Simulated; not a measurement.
**One crystal, many levels of theory: SiC (P6_3mc)**

What gap does each level of theory give for SiC (P6_3mc), and in what time?

Calculated with an electronic-structure code; density functionals, hybrids and G0W0, plane waves, PAW.

**What was measured.**

- Gap 3.26 eV: band gap at cryogenic temperature; bulk crystal (literature value) (quoted in “Silicon carbide diodes for neutron detection”, 2020, arxiv:2009.14696).

- Gap 3.2 eV: experimental band gap quoted from earlier work; bulk crystal (quoted in “Local vibrational modes of Si vacancy spin qubits in SiC”, 2020, arxiv:2002.00067).

- Gap 3.285 eV: band gap at low temperature, quoted from earlier experiments; bulk crystal (quoted in “Excitation properties of the divacancy in 4H-SiC”, 2018, arxiv:1804.01167).

This is a report of a sequence of runs, with most program output left out.

In doubt: masses and optical values from hybrid runs of this build are listed as unsure (step 8), which bears on the screening that GW takes from such a start.

### Step 1. Starting point

The structure is hexagonal, space group P6_3mc (No. 186). Conventional cell: a = 3.076 Å, b = 3.076 Å, c = 10.071 Å, α = 90.00°, β = 90.00°, γ = 120.00°. Nearest to Si lie 4 C at 1.88 to 1.89 Å. C has 4 Si at 1.88 to 1.89 Å nearest. Nearest to C lie 4 Si at 1.88 to 1.89 Å. Farther neighbours are not listed.

The cell and positions are those that the Materials Project relaxed with its own functionals (PBE, PBE+U or r2SCAN), kept fixed. The default PAW set here is soft_2. Its files were made with PBE.

### Step 2. LDA on the 12×12×2 mesh

This step: DFT, LDA, plane waves, PAW.

File input.yaml:

```yaml
crystal:
  lattice:
    - [3.0756941497, 0.0, 0.0]
    - [-1.5378470748, 2.6636292679, 0.0]
    - [0.0, 0.0, 10.07064648]
  atoms:
    - { symbol: Si, position: [0.66666667, 0.33333333, 0.93784198] }
    - { symbol: Si, position: [0.33333333, 0.66666667, 0.43784198] }
    - { symbol: Si, position: [0.0, 0.0, 0.68789438] }
    - { symbol: Si, position: [0.0, 0.0, 0.18789438] }
    - { symbol: C, position: [0.66666667, 0.33333333, 0.74980259] }
    - { symbol: C, position: [0.33333333, 0.66666667, 0.24980259] }
    - { symbol: C, position: [0.0, 0.0, 0.50046005] }
    - { symbol: C, position: [0.0, 0.0, 0.00046005] }
kpoints:
  mp_grid: { grid: [12, 12, 2] }
  band_path:
    path:
      - [0.0, 0.0, 0.0]
      - [0.5, 0.0, 0.0]
      - [0.33333333, 0.33333333, 0.0]
      - [0.0, 0.0, 0.5]
      - [0.5, 0.0, 0.5]
      - [0.33333333, 0.33333333, 0.5]
    npoints: 1
hamiltonian:
  xc: lda
scf:
  occupations: { method: fixed }
  n_extra_bands: 6
output:
  eigenvalues: true
```

Launch:

```
$ dft run input.yaml --threads 3 --pin off --max-ram 92160MiB --backend cuda --events-out ev --progress --plain --runs-dir out --devices 1 --max-vram 13GiB
```

The job ended after 5.7 s (1 × NVIDIA H100 80GB HBM3 (shared by 6 runs) with 3 threads of AMD EPYC 7R13 (Zen 3), shared host; peak memory 0.87 GiB).

Numbers from this step:

| Quantity | Value |
| --- | --- |
| gap | 2.178 eV |
| valence top at | Γ |
| conduction bottom at | M |
| least direct gap | 3.303 eV |

Over mesh and listed points the gap is 2.178 eV, from k = Γ to k = (0.500, 0.000, 0.000). The least direct gap found is 3.303 eV, at k = (0.500, 0.000, 0.000).

### Step 3. PBE on the 12×12×2 mesh

Levels along a band path and on the mesh show where this functional puts the band edges.

This step: DFT, PBE, plane waves, PAW.

input.yaml: that of step 2 with these lines changed.

```diff
@@ -18,13 +18,10 @@
     path:
-      - [0.0, 0.0, 0.0]
-      - [0.5, 0.0, 0.0]
-      - [0.33333333, 0.33333333, 0.0]
-      - [0.0, 0.0, 0.5]
-      - [0.5, 0.0, 0.5]
-      - [0.33333333, 0.33333333, 0.5]
-    npoints: 1
+      - [[0.0, 0.0, 0.0], [0.5, 0.0, 0.0], [0.33333333, 0.33333333, 0.0], [0.0, 0.0, 0.0], [0.0, 0.0, 0.5], [0.5, 0.0, 0.5], [0.33333333, 0.33333333, 0.5], [0.0, 0.0, 0.5]]
+      - [[0.5, 0.0, 0.5], [0.5, 0.0, 0.0]]
+      - [[0.33333333, 0.33333333, 0.5], [0.33333333, 0.33333333, 0.0]]
+    npoints: 10
 hamiltonian:
-  xc: lda
+  xc: pbe
 scf:
-  occupations: { method: fixed }
+  occupations: { method: fermi_dirac, width: 0.02 }
   n_extra_bands: 6
@@ -32 +29,5 @@
   eigenvalues: true
+  write_density: true
+  write_potential: true
+  elf: true
+  volumetric_format: npy
```

Run time: 8.6 s. Hardware: 1 × NVIDIA H100 80GB HBM3 (shared by 6 runs) with 3 threads; peak memory 0.91 GiB.

This step gave:

| Quantity | Value |
| --- | --- |
| filled bands | 16 |
| gap | 2.227 eV |
| valence top at | Γ |
| conduction bottom at | M |
| least direct gap | 3.350 eV |

Over mesh and path the gap is 2.227 eV, from k = Γ to k = (0.500, 0.000, 0.000). The least direct gap found is 3.350 eV, at k = (0.500, 0.000, 0.000). PBE against LDA: 2.227 − 2.178 = +0.049 eV, with the same mesh, files and cutoff, and both edges at the same k points.

### Step 4. HSE06 on the 6×6×2 mesh

HSE06 mixes in a quarter of exact exchange at short range.

This step: DFT, HSE06, plane waves, PAW.

File input.yaml:

```yaml
crystal:
  lattice:
    - [3.0756941497, 0.0, 0.0]
    - [-1.5378470748, 2.6636292679, 0.0]
    - [0.0, 0.0, 10.07064648]
  atoms:
    - { symbol: Si, position: [0.66666667, 0.33333333, 0.93784198] }
    - { symbol: Si, position: [0.33333333, 0.66666667, 0.43784198] }
    - { symbol: Si, position: [0.0, 0.0, 0.68789438] }
    - { symbol: Si, position: [0.0, 0.0, 0.18789438] }
    - { symbol: C, position: [0.66666667, 0.33333333, 0.74980259] }
    - { symbol: C, position: [0.33333333, 0.66666667, 0.24980259] }
    - { symbol: C, position: [0.0, 0.0, 0.50046005] }
    - { symbol: C, position: [0.0, 0.0, 0.00046005] }
kpoints:
  mp_grid: { grid: [6, 6, 2] }
  band_path:
    path:
      - [0.0, 0.0, 0.0]
      - [0.5, 0.0, 0.0]
      - [0.33333333, 0.33333333, 0.0]
      - [0.0, 0.0, 0.5]
      - [0.5, 0.0, 0.5]
      - [0.33333333, 0.33333333, 0.5]
    npoints: 1
hamiltonian:
  xc: hse06
scf:
  occupations: { method: fixed }
  n_extra_bands: 6
output:
  eigenvalues: true
```

Elapsed: 18 s, on 1 × NVIDIA H100 80GB HBM3 (shared by 6 runs) with 3 threads; peak memory 1.2 GiB; 25 s of CPU time.

This step gave:

```yaml
gap: 3.141 eV
valence_top_at: Γ
conduction_bottom_at: M
least_direct_gap: 4.377 eV
exact_exchange_fraction: 0.25
```

Over mesh and listed points the gap is 3.141 eV, from k = Γ to k = (0.500, 0.000, 0.000). The least direct gap found is 4.377 eV, at k = (0.500, 0.000, 0.000). HSE06 against PBE: 3.141 − 2.227 = +0.914 eV. The runs also differ in mesh (12×12×2 and 6×6×2), so how much of this comes from the functional alone is not known.

### Step 5. PBE0 on the 6×6×2 mesh

PBE0 mixes in a quarter of exact exchange at all distances.

This step: DFT, PBE0, plane waves, PAW.

input.yaml: that of step 4 with these lines changed.

```diff
@@ -26,3 +26,3 @@
 hamiltonian:
-  xc: hse06
+  xc: pbe0
 scf:
```

Wall time 17 s (1 × NVIDIA H100 80GB HBM3 (shared by 6 runs) with 3 threads); peak memory 1.2 GiB; 18 s of CPU time.

Numbers from this step:

```yaml
gap: 3.869 eV
valence_top_at: Γ
conduction_bottom_at: M
least_direct_gap: 5.108 eV
exact_exchange_fraction: 0.25
```

Over mesh and listed points the gap is 3.869 eV, from k = Γ to k = (0.500, 0.000, 0.000). The least direct gap found is 5.108 eV, at k = (0.500, 0.000, 0.000). PBE0 against HSE06: 3.869 − 3.141 = +0.728 eV, with the same mesh, files and cutoff, and both edges at the same k points.

### Step 6. DDH-PBE0 on the 6×6×2 mesh

The input asks for a share of exact exchange of one over the crystal's ε∞, which the program works out first.

This step: DFT, dielectric-dependent PBE0 (fraction 1/eps_inf of PBE), plane waves, PAW.

input.yaml: that of step 5 with these lines changed.

```diff
@@ -14,2 +14,3 @@
     - { symbol: C, position: [0.0, 0.0, 0.00046005] }
+  host: atoms
 kpoints:
@@ -26,3 +27,6 @@
 hamiltonian:
-  xc: pbe0
+  xc:
+    exchange: pbe
+    correlation: pbe
+    exx: { coeff: inverse_dielectric }
 scf:
@@ -32 +36,5 @@
   eigenvalues: true
+  write_density: true
+  write_potential: true
+  elf: true
+  volumetric_format: npy
```

Elapsed: 45 s, on 1 × NVIDIA H100 80GB HBM3 (shared by 6 runs) with 3 threads; peak memory 1.8 GiB; 63 s of CPU time.

Numbers from this step:

```yaml
gap: 3.144 eV
valence_top_at: Γ
conduction_bottom_at: M
least_direct_gap: 4.333 eV
exact_exchange_fraction: 0.1413
```

Over mesh and listed points the gap is 3.144 eV, from k = Γ to k = (0.500, 0.000, 0.000). The least direct gap found is 4.333 eV, at k = (0.500, 0.000, 0.000). DDH-PBE0 against PBE0: 3.144 − 3.869 = −0.725 eV, with the same mesh, files and cutoff, and both edges at the same k points.

### Step 7. G0W0@PBE, 6×6×2 mesh, 529 empty bands, screening to 200 eV

G0W0 replaces the xc potential by a self-energy built once from the orbitals of the start. Levels are corrected in the window of bands that the input names, at points of the mesh.

This step: G0W0 on PBE, plane waves, PAW.

File input.yaml:

```yaml
crystal:
  lattice:
    - [3.0756941497, 0.0, 0.0]
    - [-1.5378470748, 2.6636292679, 0.0]
    - [0.0, 0.0, 10.07064648]
  atoms:
    - { symbol: Si, position: [0.66666667, 0.33333333, 0.93784198] }
    - { symbol: Si, position: [0.33333333, 0.66666667, 0.43784198] }
    - { symbol: Si, position: [0.0, 0.0, 0.68789438] }
    - { symbol: Si, position: [0.0, 0.0, 0.18789438] }
    - { symbol: C, position: [0.66666667, 0.33333333, 0.74980259] }
    - { symbol: C, position: [0.33333333, 0.66666667, 0.24980259] }
    - { symbol: C, position: [0.0, 0.0, 0.50046005] }
    - { symbol: C, position: [0.0, 0.0, 0.00046005] }
kpoints:
  mp_grid: { grid: [6, 6, 2] }
hamiltonian:
  xc: pbe
scf:
  occupations: { method: fixed }
gw:
  n_empty_bands: 529
  ecut_chi: 200.0
  qp_bands: [v2, c2]
  qp_kpoints: band_edges
  screening: { model: contour_deformation }
```

Elapsed: 61 s, on 1 × NVIDIA H100 80GB HBM3 (shared by 6 runs) with 3 threads; peak memory 1.9 GiB.

Numbers from this step:

```yaml
bands_summed: 545
rpa_eps_infinity_on_this_mesh_eigenvalues: 6.934, 7.013, 7.013
plane_waves_in_the_screening_matrix: 527
g0w0_gap_over_the_corrected_points: 3.136 eV
k_of_the_valence_top: 0, 0, 0
k_of_the_conduction_bottom: 0, -0.5, 0
starting_gap_on_the_mesh: 2.224 eV
z_at_the_valence_top: 0.7883
z_at_the_conduction_bottom: 0.8147
least_direct_g0w0_gap_over_the_corrected_points: 4.340 eV
```

Over 10 of 14 irreducible mesh points the G0W0 gap is 3.136 eV, from k = Γ to k = (0.000, -0.500, 0.000). The PBE gap of this run on the mesh is 2.224 eV. The two states that bound the G0W0 gap lie that far apart at the start, so the correction of the gap is 3.136 − 2.224 = +0.912 eV.

### Step 8. G0W0@HSE06, 6×6×2 mesh, 246 empty bands, screening to 120 eV

This step: G0W0 on HSE06, plane waves, PAW.

input.yaml: that of step 7 with these lines changed.

```diff
@@ -17,3 +17,3 @@
 hamiltonian:
-  xc: pbe
+  xc: hse06
 scf:
@@ -21,4 +21,4 @@
 gw:
-  n_empty_bands: 529
-  ecut_chi: 200.0
+  n_empty_bands: 246
+  ecut_chi: 120
   qp_bands: [v2, c2]
```

The job ended after 51 s (1 × NVIDIA H100 80GB HBM3 (shared by 6 runs) with 3 threads; peak memory 1.6 GiB; 33 s of CPU time).

This step gave:

| Quantity | Value |
| --- | --- |
| bands summed | 262 |
| RPA ε∞ on this mesh (eigenvalues) | 5.720, 5.749, 5.749 |
| plane waves in the screening matrix | 251 |
| G0W0 gap over the corrected points | 3.399 eV |
| k of the valence top | 0, 0, 0 |
| k of the conduction bottom | 0, -0.5, 0 |
| starting gap on the mesh | 3.141 eV |
| Z at the valence top | 0.8127 |
| Z at the conduction bottom | 0.8351 |
| least direct G0W0 gap over the corrected points | 4.659 eV |

Over 10 of 14 irreducible mesh points the G0W0 gap is 3.399 eV, from k = Γ to k = (0.000, -0.500, 0.000). The HSE06 gap of this run on the mesh is 3.141 eV. The two states that bound the G0W0 gap lie that far apart at the start, so the correction of the gap is 3.399 − 3.141 = +0.258 eV. G0W0@HSE06 against G0W0@PBE with 262 bands (a further run, in the table below): 3.399 − 3.009 = +0.390 eV, with the same mesh, files and cutoffs, and both edges at the same k points.

### Step 9. G0W0@LDA, 6×6×2 mesh, 246 empty bands, screening to 120 eV

This step: G0W0 on LDA, plane waves, PAW.

input.yaml: that of step 8 with these lines changed.

```diff
@@ -17,3 +17,3 @@
 hamiltonian:
-  xc: hse06
+  xc: lda
 scf:
```

Wall time 19 s (1 × NVIDIA H100 80GB HBM3 (shared by 6 runs) with 3 threads); peak memory 1.3 GiB; 32 s of CPU time.

This step gave:

- bands summed: 262
- RPA ε∞ on this mesh (eigenvalues): 7.054, 7.153, 7.153
- plane waves in the screening matrix: 251
- G0W0 gap over the corrected points: 3.006 eV
- k of the valence top: 0, 0, 0
- k of the conduction bottom: 0, -0.5, 0
- starting gap on the mesh: 2.174 eV
- Z at the valence top: 0.7887
- Z at the conduction bottom: 0.8141
- least direct G0W0 gap over the corrected points: 4.230 eV

Over 10 of 14 irreducible mesh points the G0W0 gap is 3.006 eV, from k = Γ to k = (0.000, -0.500, 0.000). The LDA gap of this run on the mesh is 2.174 eV. The two states that bound the G0W0 gap lie that far apart at the start, so the correction of the gap is 3.006 − 2.174 = +0.832 eV. G0W0@LDA against G0W0@HSE06 with 262 bands: 3.006 − 3.399 = −0.393 eV, with the same mesh, files and cutoffs, and both edges at the same k points. The program's warnings for this run: eigensolver not converged.

### Step 10. Gap and time by level

Each gap is the least one over the points named; times are wall times on shared hosts, not benchmarks. A G0W0 time includes the run's own self-consistent start. Runs with listed points see these and the mesh alone, so an edge that moves elsewhere is missed. Rows marked * are further runs, not shown as steps, whose inputs differ from the G0W0 step on the same start in the columns given; solver thresholds can differ too. Symmetry makes (0.500, 0.000, 0.000) and (0.000, -0.500, 0.000) one point.

```csv
level,mesh,"files, cutoff","bands summed, screening",points,gap (eV),valence top,conduction bottom,least direct gap (eV),time
LDA,12×12×2,"soft_2 PAW, 420 eV",-,mesh and listed points,2.178,Γ,"(0.500, 0.000, 0.000)",3.303,5.7 s
PBE,12×12×2,"soft_2 PAW, 420 eV",-,mesh and path,2.227,Γ,"(0.500, 0.000, 0.000)",3.350,8.6 s
HSE06,6×6×2,"soft_2 PAW, 420 eV",-,mesh and listed points,3.141,Γ,"(0.500, 0.000, 0.000)",4.377,18 s
PBE0,6×6×2,"soft_2 PAW, 420 eV",-,mesh and listed points,3.869,Γ,"(0.500, 0.000, 0.000)",5.108,17 s
DDH-PBE0,6×6×2,"soft_2 PAW, 420 eV",-,mesh and listed points,3.144,Γ,"(0.500, 0.000, 0.000)",4.333,45 s
G0W0@PBE*,6×6×2,"soft_2 PAW, 420 eV","103, 60 eV",10 of 14 irreducible mesh points,2.756,Γ,"(0.000, -0.500, 0.000)",4.026,12 s
G0W0@PBE*,6×6×2,"soft_2 PAW, 420 eV","262, 120 eV",10 of 14 irreducible mesh points,3.009,Γ,"(0.000, -0.500, 0.000)",4.234,31 s
G0W0@PBE,6×6×2,"soft_2 PAW, 420 eV","545, 200 eV",10 of 14 irreducible mesh points,3.136,Γ,"(0.000, -0.500, 0.000)",4.340,61 s
G0W0@HSE06,6×6×2,"soft_2 PAW, 420 eV","262, 120 eV",10 of 14 irreducible mesh points,3.399,Γ,"(0.000, -0.500, 0.000)",4.659,51 s
G0W0@LDA,6×6×2,"soft_2 PAW, 420 eV","262, 120 eV",10 of 14 irreducible mesh points,3.006,Γ,"(0.000, -0.500, 0.000)",4.230,19 s
```

Computed less measured, in eV, for the reports listed at the start; nothing is added to the computed values:

```csv
row,computed (eV),3.26 eV (quoted 2020),3.2 eV (quoted 2020),3.285 eV (quoted 2018)
"LDA, gap",2.178,−1.082,−1.022,−1.107
"PBE, gap",2.227,−1.033,−0.973,−1.058
"HSE06, gap",3.141,−0.119,−0.059,−0.144
"PBE0, gap",3.869,+0.609,+0.669,+0.584
"DDH-PBE0, gap",3.144,−0.116,−0.056,−0.141
"G0W0@PBE (545 bands, 6×6×2), gap",3.136,−0.124,−0.064,−0.149
"G0W0@HSE06, gap",3.399,+0.139,+0.199,+0.114
"G0W0@LDA, gap",3.006,−0.254,−0.194,−0.279
"G0W0@PBE (545 bands, 6×6×2), least direct gap",4.340,+1.080,+1.140,+1.055
"G0W0@HSE06, least direct gap",4.659,+1.399,+1.459,+1.374
"G0W0@LDA, least direct gap",4.230,+0.970,+1.030,+0.945
```

### Step 11. Outcome

| Property | Result |
| --- | --- |
| LDA, over mesh and listed points | 2.178 eV |
| PBE, over mesh and path | 2.227 eV |
| HSE06, over mesh and listed points | 3.141 eV |
| PBE0, over mesh and listed points | 3.869 eV |
| DDH-PBE0, over mesh and listed points | 3.144 eV |
| G0W0@PBE (545 bands, 6×6×2), over 10 of 14 irreducible mesh points | 3.136 eV |
| G0W0@HSE06, over 10 of 14 irreducible mesh points | 3.399 eV |
| G0W0@LDA, over 10 of 14 irreducible mesh points | 3.006 eV |
| known limits | finite bands, screening cutoff and k mesh; no spin-orbit coupling in G0W0 |

The rows run from 2.178 eV (LDA) to 3.869 eV (PBE0). They differ in mesh, bands and screening cutoff of G0W0 and the points over which the gap was sought as well as in level, so only pairs that share these are like for like. PBE against LDA: 2.227 − 2.178 = +0.049 eV, with the same mesh, files and cutoff, and both edges at the same k points. PBE0 against HSE06: 3.869 − 3.141 = +0.728 eV, with the same mesh, files and cutoff, and both edges at the same k points. DDH-PBE0 against PBE0: 3.144 − 3.869 = −0.725 eV, with the same mesh, files and cutoff, and both edges at the same k points. G0W0@HSE06 against G0W0@PBE with 262 bands: 3.399 − 3.009 = +0.390 eV, with the same mesh, files and cutoffs, and both edges at the same k points. G0W0@LDA against G0W0@HSE06 with 262 bands: 3.006 − 3.399 = −0.393 eV, with the same mesh, files and cutoffs, and both edges at the same k points. The dielectric-dependent hybrid took 0.141 of exact exchange, against 0.25 in PBE0. G0W0@PBE (545 bands, 6×6×2) moves the gap of its own start on the mesh by 3.136 − 2.224 = +0.912 eV, between the same two levels. Both edges that PBE shows over mesh and path lie at k points where levels were corrected. Levels at other points were not corrected, so a lower G0W0 gap elsewhere in the zone is not ruled out. G0W0@HSE06 moves the gap of its own start on the mesh by 3.399 − 3.141 = +0.258 eV, between the same two levels. Both edges that HSE06 shows over mesh and listed points lie at k points where levels were corrected. Levels at other points were not corrected, so a lower G0W0 gap elsewhere in the zone is not ruled out. G0W0@LDA moves the gap of its own start on the mesh by 3.006 − 2.174 = +0.832 eV, between the same two levels. Both edges that LDA shows over mesh and listed points lie at k points where levels were corrected. Levels at other points were not corrected, so a lower G0W0 gap elsewhere in the zone is not ruled out. Against experiment, G0W0@PBE (545 bands, 6×6×2) at 3.136 eV lies −0.124 eV from 3.26 eV (quoted 2020), −0.064 eV from 3.2 eV (quoted 2020) and −0.149 eV from 3.285 eV (quoted 2018). The differences hold parts that these runs do not separate: finite bands, cutoffs and mesh, points of the zone that were not corrected, the start of G0W0, spin-orbit coupling missing from it, static nuclei, no electron-hole attraction, a cell that is not a measured one, and what each experiment reads as the gap. How much each gives is not known from the steps shown. For G0W0@PBE: from 103 bands and 60 eV to 545 bands and 200 eV the gap moves by 3.136 − 2.756 = +0.380 eV (rung by rung 2.756, 3.009, 3.136 eV); bands and screening cutoff rise together, so their parts are not told apart. A line in one over the bands through the two highest rungs gives 3.136 + (3.136 − 3.009) × 262 / (545 − 262) = 3.254 eV, and through the pair below 3.009 + (3.009 − 2.756) × 103 / (262 − 103) = 3.173 eV. The two differ by 0.081 eV, not under the 0.030 eV asked, so the law does not hold well over these rungs and the limit is not known. The other G0W0 rows are shown at one basis each (262 bands), so their distance from the limit is not known here. For G0W0@LDA: the program's warnings for this run: eigensolver not converged. The G0W0 runs are scalar-relativistic. No pair of G0W0 runs that differ in the mesh alone is shown (6×6×2 is a supercell whose nearest images lie 18 Å apart), so the error from the mesh is not known here. G0W0@PBE runs of this series with other atomic data on the same mesh, not shown as steps, give 3.017 eV (hard PAW, 820 eV, 262 bands, screening to 120 eV; the table's row with the same empty bands and screening cutoff has 3.009 eV); where bands and cutoffs differ too, the part of the files is not isolated.

[Paths, hosts, dates, memory and timing lines, banners, echoed tables and standing remarks are left out of the program output.]

[Logs are printed without paths, hosts, clocks, repeated set-up lines and the standing remarks that a program may print on its own settings, such as how far it seeks lower states.]

[Runs of the session that timed out or met a known fault of the program may be left out.]

[Cells called generated may have been cut or substituted from an entry of the Crystallography Open Database or the Materials Project.]

[Hosts, paths, dates, database ids (printed as entryN), source tags and the programs' standing remarks are cut or masked in the printed files.]

[Where an RPA ε∞ is given, it is that of the G0W0 mesh and is not shown converged in it. Names of k-points follow the symmetry that the program found, which can be lower than the space group named. Band edges on a path are those of the sampled points; other points can move an edge, and change direct to indirect where valleys lie close.]

[Hybrid gaps are those of their k-mesh and are not shown converged in it.]
